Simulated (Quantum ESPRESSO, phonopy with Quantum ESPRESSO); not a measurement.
# Local vibrational mode of oxygen on a selenium site in PbSe from the mass defect alone

## Problem

Lead selenide films for infrared detectors are commonly sensitised by heating in an atmosphere that contains oxygen, and it matters where the oxygen ends up. An oxygen atom on a selenium site is much lighter than the atom it replaces, so it should vibrate above the phonon band of the host. Such a mode can absorb infrared light and so mark the site. A first estimate of where to look changes the mass on the site and nothing else.

The host is rock-salt PbSe. Its phonons were computed with density-functional theory in the local density approximation (LDA), by displacing atoms in a small supercell and without the long-range electric field that accompanies longitudinal optical modes; the starting structure of one or more of the runs came from the Crystallography Open Database. The second table gives the part of the phonon density of states that belongs to Se motion, normalised to one and gathered into eight bins.

| quantity | symbol | value | unit | origin |
| --- | --- | --- | --- | --- |
| mass of Se | M | 78.97 | u | tabulated atomic mass |
| mass of O | m | 16 | u | tabulated atomic mass |
| upper edge of the host's (broadened) phonon density of states | ν~_max | 148 | cm⁻¹ | computed [1] |

[1] Computed: Quantum ESPRESSO runs, post-processed by phonopy 4.10.0, DFT LDA, scalar-relativistic, plane waves, GBRV ultrasoft pseudopotentials.

Constants: e = 1.6022×10⁻¹⁹ C; u = 1.6605×10⁻²⁷ kg; c = 2.9979×10⁸ m/s.

Partial phonon density of states of Se, normalised, in eight equal bins (computed: Quantum ESPRESSO runs, post-processed by phonopy 4.10.0, DFT LDA, scalar-relativistic, plane waves, GBRV ultrasoft pseudopotentials):

| centre (cm⁻¹) | weight |
| --- | --- |
| 9.24 | 2.76×10⁻⁴ |
| 27.7 | 0.00327 |
| 46.2 | 0.0183 |
| 64.7 | 0.0369 |
| 83.1 | 0.127 |
| 102 | 0.422 |
| 120 | 0.339 |
| 139 | 0.0535 |

(a) Derive the equation for the frequency of a local mode caused by a change of mass on one Se site.

(b) Find the on-site force constant of Se, and the frequency oxygen would have if all its neighbours stood still.

(c) Expand the equation of (a) in moments of the density of states, and find the mode from one term and from two.

(d) Solve the equation without expansion. Explain the order of the estimates, and find how much of the motion is on the impurity.

(e) In which direction would a real oxygen atom depart from this answer?

## Solution

### One changed mass in a harmonic crystal

Let the mass on one site change from M to m = M(1 − ε), with all force constants kept. The equations of motion are those of the perfect crystal plus a term εMω²u₀ on the impurity site, where u₀ is the displacement there. This perturbation acts on three coordinates only. The Se site has full cubic symmetry, so x, y and z decouple and give the same equation: the mode is threefold degenerate.

Solving for u₀ with the Green's function of the perfect crystal gives

1 = εω² ∫ g(ω′) dω′ / (ω² − ω′²)

where g is the normalised partial density of states of the site. The only approximations so far are harmonic forces and unchanged force constants. The mass defect is

ε = 1 − m/M = 1 − 16.00/78.97 = 0.7974

### Moments and the rigid cage

The moments are trapezoidal integrals of ν̃²g and ν̃⁴g over the full computed curve, with ν̃ the wavenumber:

ν̃₂ = ⟨ν̃²⟩^(1/2) = 106.3 cm⁻¹

ν̃₄ = ⟨ν̃⁴⟩^(1/4) = 108.8 cm⁻¹

Sums over the eight bins reproduce both to within about 1 cm⁻¹.

The second moment is the diagonal element of the dynamical matrix in real space, so M⟨ω²⟩ is the on-site force constant Φ. Ideally this is the restoring force per unit displacement when only one atom moves. In the small supercell used here the atom's periodic copies move with it, and the long-range field is missing. That field would add to the restoring force, so leaving it out makes Φ, and every frequency derived from it below, too low by an amount the tables do not give. With

M = 78.97 × 1.6605×10⁻²⁷ kg = 1.311×10⁻²⁵ kg

2πcν̃₂ = 2π × 2.9979×10⁸ m/s × 100 × 106.3 m⁻¹ = 2.002×10¹³ s⁻¹

it follows that

Φ = 1.311×10⁻²⁵ × (2.002×10¹³)² × 10⁻²⁰ / (1.6022×10⁻¹⁹) = 3.28 eV/Å²

The factor 10⁻²⁰ converts from m⁻² to Å⁻², and the division by e converts joules to electronvolts.

If the neighbours stand still, oxygen feels this same Φ and ω² = Φ/m, so

ν̃⁽⁰⁾ = ν̃₂ √(M/m) = 106.3 × √(78.97/16.00) = 236.2 cm⁻¹

Compared with the top of the host band,

ν̃⁽⁰⁾/ν̃ₘₐₓ = 236.2/148 = 1.60

The mode is thus well clear of the band, and the blurring of the band edge by the finite mesh and smearing matters little.

### Expansion above the band

For ω above every host frequency the integrand can be expanded:

1/ε = 1 + ⟨ω²⟩/ω² + ⟨ω⁴⟩/ω⁴ + …

Keeping only the second moment gives

ν̃⁽¹⁾ = ν̃₂ √(ε/(1 − ε)) = 106.3 × √(0.7974/(1 − 0.7974)) = 210.9 cm⁻¹

Keeping the fourth moment as well gives a quadratic equation for ν̃²:

(1/ε − 1)ν̃⁴ − ⟨ν̃²⟩ν̃² − ⟨ν̃⁴⟩ = 0

The square root in its solution is built from

4(1/ε − 1)ν̃₄⁴ = 4 × (1/0.7974 − 1) × 108.8⁴ = 1.424×10⁸ cm⁻⁴

ν̃₂⁴ + 1.424×10⁸ = 106.3⁴ + 1.424×10⁸ = 2.701×10⁸ cm⁻⁴

√(2.701×10⁸) = 16430 cm⁻²

The positive root is then

ν̃⁽²⁾ = √[(106.3² + 16430) / (2 × (1/0.7974 − 1))] = 233.6 cm⁻¹

### The full Green's function

Above the band, the right-hand side of the equation in (a) falls steadily with ω, so there is one root. Bisection finds it: start with one frequency just above the band top and another at twice that value, evaluate the integral at the midpoint, and keep the half in which the right-hand side passes through 1. With the full partial density of states the root is 238.8 cm⁻¹. The eight bins, used as a sum, give it to within about 2 cm⁻¹.

| step | symbol | value | unit |
| --- | --- | --- | --- |
| root of the second moment ⟨ν̃²⟩ | ν~_2 | 106.3 | cm⁻¹ |
| fourth root of the fourth moment ⟨ν̃⁴⟩ | ν~_4 | 108.8 | cm⁻¹ |
| mass defect | ε | 0.7974 | – |
| on-site force constant | Φ | 3.28 | eV/Å² |
| rigid cage | ν~^(0) | 236.2 | cm⁻¹ |
| first term of the expansion | ν~^(1) | 210.9 | cm⁻¹ |
| two terms | ν~^(2) | 233.6 | cm⁻¹ |
| rigid-cage value over the top of the band | ν~^(0)/ν~_max | 1.60 | – |

| quantity | estimate | reference | unit | estimate less reference |
| --- | --- | --- | --- | --- |
| rigid cage | 236.2 | 238.8 (a) | cm⁻¹ | −2.6 (−1.1 %) |
| first term | 210.9 | 238.8 (a) | cm⁻¹ | −27.9 (−11.7 %) |
| two terms | 233.6 | 238.8 (a) | cm⁻¹ | −5.2 (−2.2 %) |

(a) Root of the Green's-function equation with the full partial density of states, by bisection.

### Why the rigid cage does so well

All three estimates lie below the root. Each term dropped from the expansion is positive, so truncation lowers the frequency. The first term alone gives ω² = ⟨ω²⟩(M/m − 1), which is short of even the rigid cage by a whole ⟨ω²⟩.

The rigid cage is what the full equation gives if all the weight of g sits at the single frequency ν̃₂. It therefore keeps every order of the expansion and neglects only the spread of g. Inverting the series for small m/M shows the first correction:

ω² = ⟨ω²⟩M/m + (⟨ω⁴⟩ − ⟨ω²⟩²)/⟨ω²⟩ + …

Physically, the neighbours move against the impurity and raise its frequency. Because Pb is much heavier than Se, most of the Se motion lies in the optical modes. About three quarters of it falls in the two bins at 102 and 120 cm⁻¹, so the bracket is only about a tenth of ⟨ω²⟩². With m/M near 0.2, the correction is about 2 % in ω², or 1 % in frequency, which accounts for the rigid cage's miss.

### Share of the motion on oxygen

Write I₁ for the integral in (a) and I₂ = −dI₁/d(ω²) for its slope. Normalising the mode gives the fraction of its kinetic energy carried by the impurity:

p = (1 − ε) / (I₂/I₁² − ε)

For a narrow g, I₂/I₁² exceeds 1 by about (⟨ω⁴⟩ − ⟨ω²⟩²)/(ω² − ⟨ω²⟩)². Since ω² is roughly 5⟨ω²⟩, this excess is about 0.1/16, or 0.006. Hence p is roughly 0.97: the host carries only about 3 % of the kinetic energy.

### A real oxygen atom

For the host as computed, the mass defect alone puts the mode at 238.8 cm⁻¹. The comparison tests how the equation was solved. It tests neither the host phonons, which all the estimates share with the root, nor the assumption that oxygen keeps selenium's force constants. A small atom in a large cage is usually held more softly. Since the frequency goes as √Φ, a softening of 30 % would lower the mode by about 16 %, or some 40 cm⁻¹. The host is uncertain too. Without the long-range field, its longitudinal and transverse optical modes coincide at the zone centre, far below most of the Se weight; in a polar crystal such as PbSe they should lie well apart. The computed band gap is also nearly closed, which can make the transverse modes too soft. On the other hand, LDA shrank the cell from its starting size, which tends to stiffen the short-range forces. A uniform error of 1 % in the host frequencies would shift the mode by 0.01 × 238.8 = 2.4 cm⁻¹, almost the whole gap of 2.6 cm⁻¹ between the rigid cage and the full root. The closeness of those two therefore says nothing about how well the mode itself is known.

The host phonons should first be recomputed in a larger supercell with the long-range field included. The next step is to place oxygen in a large supercell, relax the atoms around it, and put the changed force constants into the Green's function along with the changed mass. The weaker hold on oxygen should lower the mode; Pb neighbours relaxing inward would shorten the bonds and could raise it again. On balance the changed force constants probably lower the mode, but nothing computed here contains oxygen, and adding the missing field to the host would move the answer upward. The direction of the total shift from 238.8 cm⁻¹ thus stays open. Oxygen might also leave the centre of the site, which would split the threefold mode; that is a conjecture the relaxation would test.

Wall times in the study that this comes from, which may hold more runs than are used here (Quantum ESPRESSO's pw.x, LDA, PbSe, cutoff 40 Ry), on shared hosts:

| run | atoms | k-mesh | supercell | hardware | runs | wall time |
| --- | --- | --- | --- | --- | --- | --- |
| SCF | 2 | 6×6×6 | – | 8 MPI ranks of Arm Neoverse V1 | 1 | 2.4 s |
| cell relaxation | 2 | 10×10×10 | – | 8 MPI ranks of Arm Neoverse V1 | 1 | 26 s |
| SCF | 2 | 10×10×10 | – | 8 MPI ranks of Arm Neoverse V1 | 6 | 5.7 to 6.7 s each |
| SCF | 16 in the unit cell | 5×5×5 | 2×2×2 | 4 MPI ranks of Arm Neoverse V1 | 3 | 12 min each |
| SCF | 16 in the unit cell | 4×4×4 | 2×2×2 | 4 MPI ranks of Arm Neoverse V1 | 4 | 7.4 to 8.5 min each |

[This study's Quantum ESPRESSO runs used version 7.5.]
